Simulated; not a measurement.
# The substitutional impurity Bi_C in Be2C (Fm-3m) at charge +1, part 2 of 2

How does the lattice of Be2C (Fm-3m) respond to Bi_C at charge +1, and which states lie at the filling edge? The model is a cell of 36 host atoms with 1 C taken out and 1 Bi put in.

Plane-wave PAW DFT, LDA; relaxation and single points of a defect supercell at fixed charge in a uniform background.

So far: The structure; Relaxing the atoms, LDA.

### Step 3. Levels and charges at this geometry

Level of this step: plane-wave PAW DFT, LDA; single point of a charged defect supercell on the structure relaxed with LDA; PAW set soft_1.

This run also reports how far each state near the gap is spread.

qp1.point/input.yaml reads:

```yaml
crystal:
  checkpoint: "../qp1.relax.run"
  host: checkpoint
total_charge: 1
basis:
  ecutwfc: 420
  xc_grid: 2
hamiltonian:
  xc: lda
  pseudopotentials: { kind: paw, paw: { folder: soft_1 }, xc_functional: pbe }
kpoints:
  mp_grid: { grid: [2, 2, 2], shift: [0.5, 0.5, 0.5] }
scf:
  occupations: { method: fixed }
  max_iter: 80
output:
  forces: true
  eigenvalues: true
  charged_corrections:
    epsilon: 6.91
    static_epsilon: 13.69
    defect_position: [0.5, 0.5, 0.666667]
  eigenstates: { localisation: true }
  populations: true
  band_densities: [{ bands: [v1, v1] }, { bands: [c1, c1] }]
  write_density: true
  write_potential: true
  volumetric_format: npy
  elf: true
checkpoint:
  write: "../qp1.point.run"
  compress: false
  write_wavefunctions: false
  write_every: 100000
```

Started as:

```sh
$ dft run input.yaml --threads 4 --pin off --max-ram 15073MiB --backend cpu --events-out ev --progress --plain --runs-dir out
```

Numbers of over 12 decimals in the logs are rounded to 6 here.

Output:

```text
[...]
crystal.checkpoint: the structure is that of <dir>, a `relax` run, at its step 6: its result, under lda at a charge of 1 e; 36 atoms read, 0 with a starting moment; no density is read with it (checkpoint.read); crystal.structure_sha256 for this input is
[...]
Crystal: 36 atoms, lattice volume = 233.190 Å³
Basis set: ecut = 420 eV, 4543 PW (Γ), exchange–correlation on 90×90×128 points (8 copies of the dense FFT grid, shifted against one another)
Bands: 89, of which v1, the nominal top of the filled ones, is band 53 counted from 1 (52 counted from 0)
Symmetry: 1 space group operations
[...]
k-points: 4 of 8 (time reversal used)
[...]
SCF iter   1: F=—  HF=-16898.954207 eV  |F-HF|=—  |Δ(HF+E_count)|=         —  Δρ=9.90e-2  dr2=2.95e1  ethr=3.10e-3  ⟨swp⟩=5.5  Hψ=1518  notcnv=0  defer=133
[...]
SCF iter   8: F=-16889.483468 eV  HF=-16889.483468 eV  |F-HF|=6.80e-9  |Δ(HF+E_count)|=   6.17e-8  Δρ=2.38e-6  dr2=1.41e-8  ethr=9.43e-11  ⟨swp⟩=21.0  Hψ=3612  notcnv=0
SCF 1 converged in 8 iterations: F = -16889.483468 eV  dr2 = 1.41e-8
[...]
SCF converged after 8 iterations
Free energy (F): -16889.483468 eV
[...]
Internal energy: -16889.483468 eV  (E = F + TS)
E sigma→0 (E₀):  -16889.483468 eV
Fermi energy:    12.011847 eV
[...]
--- Forces (eV/Å), atoms counted from 1 ---
  atom   1  Be    -0.00104517    -0.00105086     0.00072101
  atom   2  Be    -0.00010962     0.00003598     0.00053411
  [... 1 atom left out ...]
  atom   4  Be     0.00315075     0.00294077     0.00538588
  [... 2 atoms left out ...]
  atom   7  Be     0.00065430     0.00050723     0.00004548
  [... 5 atoms left out ...]
  atom  13  Be     0.00033078    -0.00108600     0.00194867
  [... 3 atoms left out ...]
  atom  17  Be     0.00091979    -0.00084721    -0.00199559
  [... 4 atoms left out ...]
  atom  22  Be    -0.00135474     0.00049586     0.00202692
  [... 3 atoms left out ...]
  atom  26  Be    -0.00099165     0.00112575    -0.00191801
  atom  27  C     -0.00007445    -0.00034750     0.00006739
  [... 4 atoms left out ...]
  atom  32  Be    -0.00027212    -0.00024595    -0.00035821
  [... 2 atoms left out ...]
  atom  35  Be    -0.00252060    -0.00269324    -0.00485126
  atom  36  Bi     0.00051635     0.00060793    -0.00016839
  max |Σ_I F_I| component: 6.66e-7 eV/Å
--- Charged-cell corrections in eV (Makov–Payne, q = +1.000 e, ε = 6.910 of the electrons, 13.690 with the ions) ---
[...]
E_corr1          = +0.471818  (monopole, q²α_M/2εL)
  F Makov-Payne    = n/a  (the rows are of the electrons' constant alone; dft place-levels tells what screens the charge)
[...]
--- Band table (eV) ---
[...]
[... further k-points left out ...]
--- Löwdin populations: 36 sites ---
  site symbol       q [e]
     0     Be      0.5231
     1     Be      0.5400
  [... 1 atom left out ...]
     3     Be      0.5153
  [... 2 atoms left out ...]
     6     Be      0.5270
  [... 5 atoms left out ...]
    12     Be      0.5174
  [... 3 atoms left out ...]
    16     Be      0.5174
  [... 4 atoms left out ...]
    21     Be      0.5174
  [... 3 atoms left out ...]
    25     Be      0.5174
    26      C      6.2568
  [... 4 atoms left out ...]
    31     Be      0.5270
  [... 2 atoms left out ...]
    34     Be      0.5152
    35     Bi     16.9350
  spilling = 0.068513 (of n_electrons = 106.000000)
--- Band densities, each state counted as filled ---
  window                                       electrons  max residual (eV)  cut levels
  bands: [v1, v1]                               2.000000             2.9e-9           0
  bands: [c1, c1]                               2.000000             3.9e-4           0
```

Run time: 4.9 s. Hardware: 4 threads of Arm Neoverse V2, shared host; peak memory 0.68 GiB; 17 s of CPU time.

Reading the cycles: dr2 is the Hartree energy of the density residual (eV), the measure of convergence; HF is the Harris–Foulkes estimate of the energy, which meets the free energy F at convergence.

From eigenstates.tsv, first k-point; energies on the run's zero. The participation number counts the atoms that a state is spread over, of 36; bands count from 0.

```tsv
spin	band	energy (eV)	occupation	participation	largest share on	share
both	47	9.295	2.00	20.6	C30	0.09
both	48	9.387	2.00	23.0	C3	0.09
both	49	9.911	2.00	18.9	C30	0.08
both	50	10.791	2.00	13.6	Bi36	0.16
both	51	11.322	2.00	21.9	Bi36	0.08
both	52	11.814	2.00	10.5	C9	0.19
both	53	13.015	0.00	35.2	Bi36	0.04
both	54	14.433	0.00	32.1	C9	0.06
both	55	14.887	0.00	30.8	Be10	0.04
both	56	14.941	0.00	32.0	Be4	0.05
both	57	15.209	0.00	29.2	Be4	0.06
```

Under LDA at the first k-point of a 2×2×2 shifted mesh, the highest filled state is spread over 10 of 36 atoms, and the lowest empty one, 1.20 eV above it, is spread over 35 of 36 atoms.

Löwdin populations of the atoms near the centre, and their excess over far atoms of the same element, which can also hold differences between inequivalent host sites (the log counts sites from 0):

```tsv
atom	distance from the centre (Å)	electrons	excess
Bi36	0.00	16.935	-
Be22	2.15	0.517	-0.022
Be26	2.15	0.517	-0.022
Be13	2.15	0.517	-0.022
Be17	2.16	0.517	-0.022
Be4	2.16	0.515	-0.024
Be32	2.16	0.527	-0.012
Be35	2.17	0.515	-0.024
```

Smooth density of the highest filled band in the ac plane at fractional y = 0.500, through the centre, with atoms of C and Bi within 0.45 Å of it.

Ten steps, logarithmic in the rise over the least value, from '_' (0.00 Å⁻³) to '@' (0.10 Å⁻³), each cell a mean:
```
##**==..__::++##@@%%==::..__..==**
++++::____..::++####**--..____::==
----::..--====----======--::......
..::--==++++****++==--::::::::::::
====++********######**++----::--==
##****######**++##%%%%##++======**
@@%%####%%%%**######%%%%##****####
@@@@%%**##%%##%%@@@@##%%%%**##@@@@
%%%%##****%%%%##%%%%####%%##**%%@@
%%++++++++##%%%%##**++##%%##****%%
**++------++##%%%%##****####**++++
----::::::::==++**********++++--::
......::::--------==++++==--::::..
==::____..--==****==::::::..__--==
**++::____..--##%%%%++--____::==**
****==....::==**%%%%##++::..::++**
****++--::--++%%%%##++++--::::==**
++**++==----++##%%%%++----::..::==
--======----==++****++--::::..__..
..::--------======++==--::::::::__
..__..::::::==++++++==------====--
==::....::::==**####++==--====++++
**==::::--====**%%%%**==----==****
**++==::::==**##%%%%**==::::--++**
```
Columns run along a (6.0 Å), rows up along c (9.1 Å). Atoms in or near the plane, at fractional coordinates: C at (0.99, 0.01), C at (0.01, 0.33), C at (0.00, 0.67), C at (0.50, 0.00), C at (0.50, 0.33), Bi at (0.50, 0.67).

Smooth density of the lowest empty band in the ac plane at fractional y = 0.500, through the centre, with atoms of C and Bi within 0.45 Å of it.

Values in units of 1e-2 Å⁻³, 13 rows by 16 columns, each cell a mean:
```
2.3 1.8 0.7 0.3 0.2 0.2 0.5 1.4 2.1 1.9 0.8 0.3 0.5 0.6 0.6 1.5
0.5 0.8 0.8 0.5 0.4 0.4 0.4 0.3 0.5 0.5 0.4 0.5 0.9 1.2 0.9 0.5
0.3 0.4 0.5 0.4 0.4 0.4 0.5 0.5 0.4 0.4 0.3 0.4 0.5 0.5 0.4 0.3
1.6 1.0 0.4 0.3 0.6 1.0 1.0 1.1 0.9 0.9 0.9 0.4 0.2 0.5 1.2 1.6
2.2 1.9 0.8 0.2 0.3 0.9 1.0 0.9 0.9 1.0 1.0 0.9 0.3 0.2 1.0 2.1
0.6 0.6 0.5 0.4 0.3 0.4 0.6 0.7 0.7 0.8 0.7 0.6 0.4 0.4 0.4 0.5
0.4 0.6 1.0 0.9 0.6 0.4 0.3 0.3 0.2 0.3 0.3 0.4 0.4 0.6 0.6 0.5
1.2 0.6 0.7 0.9 0.6 0.4 1.0 1.5 1.2 0.6 0.4 0.4 0.4 0.6 1.2 1.7
2.3 1.5 0.6 0.3 0.2 0.3 1.3 2.5 2.4 1.5 0.4 0.2 0.3 0.3 0.7 1.8
1.4 1.1 0.6 0.3 0.2 0.3 0.5 1.1 1.5 1.2 0.6 0.4 0.8 0.9 0.6 0.8
0.5 0.5 0.4 0.3 0.3 0.3 0.3 0.3 0.3 0.3 0.3 0.3 0.4 0.6 0.6 0.5
0.7 0.6 0.9 0.9 0.5 0.4 0.6 0.9 0.8 0.5 0.3 0.3 0.3 0.3 0.6 0.9
1.7 0.9 0.4 0.5 0.4 0.3 1.1 2.0 2.3 1.6 0.5 0.2 0.2 0.4 1.1 1.8
```
Columns run along a (6.0 Å), rows up along c (9.1 Å). Atoms in or near the plane, at fractional coordinates: C at (0.99, 0.01), C at (0.01, 0.33), C at (0.00, 0.67), C at (0.50, 0.00), C at (0.50, 0.33), Bi at (0.50, 0.67).

Valence density in the ac plane at fractional y = 0.500, through the centre, with atoms of C and Bi within 0.45 Å of it. It is the smooth field of the valence electrons, not physical close to the nuclei.

Ten steps, logarithmic in the rise over the least value, from '0' (0.2 e/Å³) to '9' (7.7 e/Å³), each cell a mean:
```
66431135666421246
55421013455420124
33210001233321012
11111122111111111
20002344321001233
42112467653102344
64212478985312456
66422379997421356
66531258998631246
55431135787631124
34321012455431002
12211001123321001
21001222111111122
42101344421001344
54211356653101356
66421246665311356
66531135665421246
56532024555421124
34431002344320012
12221111222211111
21001233321012333
42101345532012455
64311356654212466
66421246665311356
```
Columns run along a (6.0 Å), rows up along c (9.1 Å). Atoms in or near the plane, at fractional coordinates: C at (0.99, 0.01), C at (0.01, 0.33), C at (0.00, 0.67), C at (0.50, 0.00), C at (0.50, 0.33), Bi at (0.50, 0.67).

### Step 4. Single point

qp1.s4/input.yaml reads:

```yaml
crystal:
  checkpoint: "../qp1.relax.run"
  host: checkpoint
total_charge: 1
basis:
  ecutwfc: 420
  xc_grid: 2
hamiltonian:
  xc: lda
  pseudopotentials: { kind: paw, paw: { folder: soft_1 }, xc_functional: pbe }
kpoints:
  mp_grid: { grid: [2, 2, 2], shift: [0.5, 0.5, 0.5] }
scf:
  occupations: { method: fixed }
  max_iter: 80
  eigensolver: { kind: davidson }
output:
  forces: true
  eigenvalues: true
  charged_corrections:
    epsilon: 6.91
    static_epsilon: 13.69
    defect_position: [0.5, 0.5, 0.666667]
checkpoint:
  write: "../qp1.s4.run"
  compress: false
  write_wavefunctions: false
  write_every: 100000
```

Output:

```text
[...]
davidson cushion auto → on  (no smearing: the cushion is to keep the highest requested band from converging to the state above it; pin scf.eigensolver.cushion to override)
Crystal: 36 atoms, lattice volume = 233.190 Å³
Basis set: ecut = 420 eV, 4543 PW (Γ), exchange–correlation on 90×90×128 points (8 copies of the dense FFT grid, shifted against one another)
Bands: 89, of which v1, the nominal top of the filled ones, is band 53 counted from 1 (52 counted from 0)
Symmetry: 1 space group operations
[...]
k-points: 4 of 8 (time reversal used)
[...]
SCF iter   1: F=—  HF=-16898.862173 eV  |F-HF|=—  |Δ(HF+E_count)|=         —  Δρ=9.90e-2  dr2=2.95e1  ethr=1.00e-1  ⟨swp⟩=6.0  Hψ=1458  notcnv=0
[...]
SCF iter   3: F=—  HF=-16889.587850 eV  |F-HF|=—  |Δ(HF+E_count)|=   6.96e-1  Δρ=1.39e-2  dr2=4.08e-1  ethr=2.88e-3  ⟨swp⟩=3.0  Hψ=643  notcnv=0
[...]
atom   1  Be    -0.00102092    -0.00104250     0.00070820
  atom   2  Be    -0.00010950     0.00002258     0.00051546
  [... 1 atom left out ...]
  atom   4  Be     0.00313678     0.00297270     0.00540114
  [... 2 atoms left out ...]
  atom   7  Be     0.00065966     0.00049141     0.00003711
  [... 5 atoms left out ...]
  atom  13  Be     0.00029804    -0.00104380     0.00199848
  [... 3 atoms left out ...]
  atom  17  Be     0.00090868    -0.00078922    -0.00203074
  [... 4 atoms left out ...]
  atom  22  Be    -0.00134446     0.00043774     0.00206387
  [... 3 atoms left out ...]
  atom  26  Be    -0.00096044     0.00108292    -0.00196706
  atom  27  C     -0.00007582    -0.00034661     0.00006875
  [... 4 atoms left out ...]
  atom  32  Be    -0.00027751    -0.00022815    -0.00034766
  [... 2 atoms left out ...]
  atom  35  Be    -0.00250516    -0.00272450    -0.00486689
  atom  36  Bi     0.00051554     0.00060786    -0.00016550
  max |Σ_I F_I| component: 3.12e-6 eV/Å
[...]
E_corr1          = +0.471818  (monopole, q²α_M/2εL)
[...]
--- Band table (eV) ---
[...]
[... further k-points left out ...]
[key lines of the parts left out:]
SCF converged after 8 iterations
Free energy (F): -16889.483468 eV
Fermi energy:    12.011861 eV
```

The job ended after 4.3 s (4 threads; peak memory 0.71 GiB).

### Step 5. Single point on the relaxed structure

qp1.s5/input.yaml, as its differences from qp1.s4/input.yaml of step 4:

```diff
@@ -15,3 +15,3 @@
   max_iter: 80
-  eigensolver: { kind: davidson }
+  mixing: { algorithm: broyden }
 output:
@@ -24,3 +24,3 @@
 checkpoint:
-  write: "../qp1.s4.run"
+  write: "../qp1.s5.run"
   compress: false
```

Output:

```text
[...]
Crystal: 36 atoms, lattice volume = 233.190 Å³
Basis set: ecut = 420 eV, 4543 PW (Γ), exchange–correlation on 90×90×128 points (8 copies of the dense FFT grid, shifted against one another)
Bands: 89, of which v1, the nominal top of the filled ones, is band 53 counted from 1 (52 counted from 0)
Symmetry: 1 space group operations
[...]
k-points: 4 of 8 (time reversal used)
[...]
SCF iter   1: F=—  HF=-16898.954207 eV  |F-HF|=—  |Δ(HF+E_count)|=         —  Δρ=9.90e-2  dr2=2.95e1  ethr=3.10e-3  ⟨swp⟩=5.5  Hψ=1518  notcnv=0  defer=133
[...]
SCF iter   9: F=-16889.483468 eV  HF=-16889.483468 eV  |F-HF|=3.20e-10  |Δ(HF+E_count)|=   5.28e-9  Δρ=1.39e-6  dr2=2.82e-9  ethr=6.99e-11  ⟨swp⟩=4.2  Hψ=742  notcnv=0
SCF 1 converged in 9 iterations: F = -16889.483468 eV  dr2 = 2.82e-9
[...]
SCF converged after 9 iterations
[...]
atom   1  Be    -0.00102701    -0.00103058     0.00071664
  atom   2  Be    -0.00012852     0.00001712     0.00053955
  [... 1 atom left out ...]
  atom   4  Be     0.00313501     0.00291842     0.00542248
  [... 2 atoms left out ...]
  atom   7  Be     0.00064606     0.00050016     0.00006425
  [... 5 atoms left out ...]
  atom  13  Be     0.00031763    -0.00111937     0.00193447
  [... 3 atoms left out ...]
  atom  17  Be     0.00094876    -0.00083767    -0.00198301
  [... 4 atoms left out ...]
  atom  22  Be    -0.00138311     0.00048721     0.00201376
  [... 3 atoms left out ...]
  atom  26  Be    -0.00097939     0.00115884    -0.00190350
  atom  27  C     -0.00007455    -0.00034715     0.00006772
  [... 4 atoms left out ...]
  atom  32  Be    -0.00026268    -0.00024017    -0.00037624
  [... 2 atoms left out ...]
  atom  35  Be    -0.00250424    -0.00267018    -0.00488852
  atom  36  Bi     0.00051666     0.00060805    -0.00016870
  max |Σ_I F_I| component: 1.38e-7 eV/Å
[...]
E_corr1          = +0.471818  (monopole, q²α_M/2εL)
[...]
--- Band table (eV) ---
[...]
[... further k-points left out ...]
[key lines of the parts left out:]
Free energy (F): -16889.483468 eV
Fermi energy:    12.011827 eV
```

The job ended after 3.5 s (4 threads; peak memory 0.66 GiB).

### Step 6. A series in threads

qp1.s0/input.yaml, as its differences from qp1.s5/input.yaml of step 5:

```diff
@@ -15,3 +15,2 @@
   max_iter: 80
-  mixing: { algorithm: broyden }
 output:
@@ -24,3 +23,3 @@
 checkpoint:
-  write: "../qp1.s5.run"
+  write: "../qp1.s0.run"
   compress: false
```

Single points on the same structure, on Arm Neoverse V2, shared host:

```tsv
setting	threads	energy less the last (eV)	largest force (eV/Å)	SCF cycles	time	peak memory (GiB)
1	1	0.0000	0.005	8	11 s	0.45
2	2	0.0000	0.005	8	6 s	0.52
4	4	0.0000	0.005	8	3.3 s	0.67
8	4	0.0000	0.005	8	3.2 s	0.66
```

### Step 7. Summary of results

```json
{
 "charge": "+1",
 "total moment": "none, the run has no spin polarisation",
 "energy gained in the first finished relaxation of this state as set up": "12.38 eV, from the randomly displaced start",
 "largest displacement from the ideal sites": "0.32 Å",
 "neighbours of Bi36": "Be 2.15, Be 2.15, Be 2.15, Be 2.15, Be 2.16, Be 2.16, Be 2.16, Be 2.16 Å",
 "move of Bi36 off its site": "0.00 Å",
 "highest filled state at the first k-point": "spread over 10 of 36 atoms",
 "lowest empty state at the first k-point": "1.20 eV above it, spread over 35 of 36 atoms"
}
```

At charge +1 the cell relaxes by 12.38 eV from its start (a figure that depends in part on that start) in its first finished relaxation; after the last one (LDA) atoms stand up to 0.32 Å from the ideal sites; at the first k-point the highest filled state is spread over 10 of 36 atoms and the lowest empty one lies 1.20 eV above it. The energy fell by 12.375 eV from the randomly displaced start; against the sites as typed, Be32 ends farthest off, by 0.32 Å, once the mean shift is taken out. Limits: the images are only 6.0 Å apart; LDA makes the gap too small and tends to spread out bound carriers; spin–orbit coupling, which can matter with heavy atoms, is left out.

[Logs are printed without paths, hosts, clocks, repeated set-up lines and the standing remarks that a program may print on its own settings, such as how far it seeks lower states.]

[Hosts, paths, dates, database ids (printed as entryN), source tags and the programs' standing remarks are cut or masked in the printed files.]

[A defect's name tells the site on which it was built; relaxed atoms can leave that site.]

[For some hosts the program warned that the k-mesh of the response run may be too coarse for force constants and the static dielectric constant; such warnings are not shown here.]
